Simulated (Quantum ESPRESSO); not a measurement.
## CrTe4Au: parallel moments in the primitive cell

Does CrTe4Au keep a moment from a parallel start?

Method: PBE; plane waves with GBRV 1.5 PBE potentials, no spin-orbit coupling, in Quantum ESPRESSO 7.5.

This is a report of a sequence of runs, with most program output left out.

### 1. The starting structure

It takes space group P2/m (No. 10, monoclinic). Conventional cell: a = 5.608 Å, b = 4.042 Å, c = 7.573 Å, α = 90.00°, β = 91.10°, γ = 90.00°. Cr has 6 Te at 2.75 to 2.77 Å nearest. Nearest to Te lie 2 Au at 2.69 Å and 1 Cr at 2.75 Å. Nearest to Te lie 2 Cr at 2.77 Å and 1 Te at 2.85 Å and 1 Au at 3.32 Å. Nearest to Au lie 6 Te at 2.69 to 3.32 Å. Farther neighbours and most contacts between anions are not listed.

The cell comes from Materials Project 2023-11-01, a database of computed structures, and need not be the stable phase.

### 2. Run 1 (ferro +)

The signs are those of the starting moments on the seeded atoms, the atoms that are given a moment.

pw.in reads:

```
&CONTROL
  calculation = 'scf'
  prefix = 'pwscf'
  outdir = './tmp'
  pseudo_dir = './pseudo'
  disk_io = 'nowf'
/
&SYSTEM
  ibrav = 0
  nat = 6
  ntyp = 3
  ecutwfc = 40
  ecutrho = 280
  nbnd = 36
  occupations = 'smearing'
  smearing = 'fd'
  degauss = 0.00999582
  nspin = 2
  starting_magnetization(1) = 0.2143
  starting_magnetization(2) = 0
  starting_magnetization(3) = 0
/
&ELECTRONS
  conv_thr = 1.2d-08
  electron_maxstep = 150
  mixing_beta = 0.3
/
ATOMIC_SPECIES
Cr     51.9961 cr_pbe_v1.5.uspp.F.UPF
Te    127.6000 te_pbe_v1.uspp.F.UPF
Au    196.9666 au_pbe_v1.uspp.F.UPF
CELL_PARAMETERS angstrom
   5.6078991734    0.0000000000    0.0000000000
   0.0000000000    4.0416428100    0.0000000000
  -0.1448778543    0.0000000000    7.5716833563
ATOMIC_POSITIONS crystal
Cr      0.0000000000    0.5000000000    0.5000000000
Te      0.7851446900    0.5000000000    0.1699953700
Te      0.7026852700    0.0000000000    0.6160597400
Te      0.2148553100    0.5000000000    0.8300046300
Te      0.2973147300    0.0000000000    0.3839402600
Au      0.0000000000    0.0000000000    0.0000000000
K_POINTS automatic
4 4 2 0 0 0
```

On the command line:

```
$ OMP_NUM_THREADS=1 mpirun -n 2 pw.x -nk 2 -in pw.in > pw.out
```

The job ended after 4.2 min (2 MPI ranks of Arm Neoverse N1, shared host; peak memory 0.84 GiB; 8.3 min of CPU time).

Spin moment in the atom's sphere by atom:

```csv
atom,spin moment in the atom's sphere (μB)
Cr1,2.95
Te2,-0.04
Te3,-0.07
Te4,-0.04
Te5,-0.07
Au6,0.01
```

Read from the output:

```yaml
smearing_term_ts: 0.1161 eV
magnetization: 2.903 μB
absolute_magnetization: 3.7 μB
final_state: ferromagnetic
```

### 3. Start 2: no spin polarisation

Changes to pw.in since step 2:

```diff
@@ -13,3 +13,3 @@
   ecutrho = 280
-  nbnd = 36
+  nbnd = 34
   occupations = 'smearing'
@@ -17,6 +17,2 @@
   degauss = 0.00999582
-  nspin = 2
-  starting_magnetization(1) = 0.2143
-  starting_magnetization(2) = 0
-  starting_magnetization(3) = 0
 /
```

Run time: 2.4 min. Hardware: 2 MPI ranks; peak memory 0.74 GiB.

Numbers from this step:

```yaml
smearing_term_ts: 0.4126 eV
final_state: non-magnetic (no spin polarisation)
```

### 4. Ranking

An order is kept where moments of 0.15 μB or more survive with the typed signs; meshes match where a doubled cell samples the same k points as the first cell.

Orders:

```csv
start,final state,typed order kept,energy over the lowest (meV a seeded atom),largest site moment (μB),net moment (μB a cell of the first run),mesh matched,CPU time (s)
ferro +,ferromagnetic,yes,0,2.952,2.903,yes,499.8
no spin polarisation,non-magnetic,-,983.2,0,0,yes,289.5
```

### 5. The lowest state again, with its states saved

Changes to pw.in since step 3:

```diff
@@ -5,3 +5,3 @@
   pseudo_dir = './pseudo'
-  disk_io = 'nowf'
+  disk_io = 'low'
 /
@@ -9,2 +9,3 @@
   ibrav = 0
+  celldm(1) = 8
   nat = 6
@@ -13,3 +14,3 @@
   ecutrho = 280
-  nbnd = 34
+  nbnd = 40
   occupations = 'smearing'
@@ -17,2 +18,6 @@
   degauss = 0.00999582
+  nspin = 2
+  starting_magnetization(1) = 0.2143
+  starting_magnetization(2) = 0
+  starting_magnetization(3) = 0
 /
@@ -27,6 +32,6 @@
 Au    196.9666 au_pbe_v1.uspp.F.UPF
-CELL_PARAMETERS angstrom
-   5.6078991734    0.0000000000    0.0000000000
-   0.0000000000    4.0416428100    0.0000000000
-  -0.1448778543    0.0000000000    7.5716833563
+CELL_PARAMETERS alat
+   1.3246741965302    0.0000000000000    0.0000000000000
+   0.0000000000000    0.9546997505579    0.0000000000000
+  -0.0342224332688    0.0000000000000    1.7885509807243
 ATOMIC_POSITIONS crystal
```

Run time: 4.5 min. Hardware: 2 MPI ranks; peak memory 0.85 GiB; 9 min of CPU time.

Read from the output:

| Property | Result |
| --- | --- |
| smearing term TS | 0.1161 eV |
| magnetization | 2.903 μB |
| absolute magnetization | 3.7 μB |
| final state | ferromagnetic |
| largest moment | 2.952 μB |

### 6. Projections on atomic orbitals

projwfc.x projects the saved states on orthogonalised atomic orbitals of the pseudopotential files.

Wall time 4.2 s (2 MPI ranks); peak memory 0.31 GiB; 8.8 s of CPU time.

```csv
atom,moment in the sphere (μB),Löwdin moment (μB),Löwdin charge (e)
Cr1,2.953,3.268,13.120
Te2,-0.037,-0.076,5.767
Te3,-0.071,-0.153,6.066
Te4,-0.037,-0.076,5.767
Te5,-0.071,-0.153,6.066
Au6,0.009,0.014,11.861
```

### 7. Summary of results

```yaml
state_found: ferromagnetic (from ferro +)
largest_site_moment: 2.95 μB
state_without_moments: 983 meV a seeded atom higher
```

What this shows: The largest moment reads 2.95 μB in the sphere and 3.27 μB by Löwdin projection; a site moment hangs on how space is shared out. No opposed start was run, so this says nothing of the order that the crystal takes. Energies are free energies at an electronic temperature of 1580 K, which lowers moments and differences where the moments are itinerant.

[Logs and program files are shortened in this print: banners, set-up blocks, solver, clock and traceback lines can be left out without a mark of their own.]

[Logs are printed without paths, hosts, clocks, repeated set-up lines and the standing remarks that a program may print on its own settings, such as how far it seeks lower states.]

[Hosts, paths, dates, database ids (printed as entryN), source tags and the programs' standing remarks are cut or masked in the printed files.]

[Where a cell is said to come from a database of computed structures, the database is the Materials Project.]
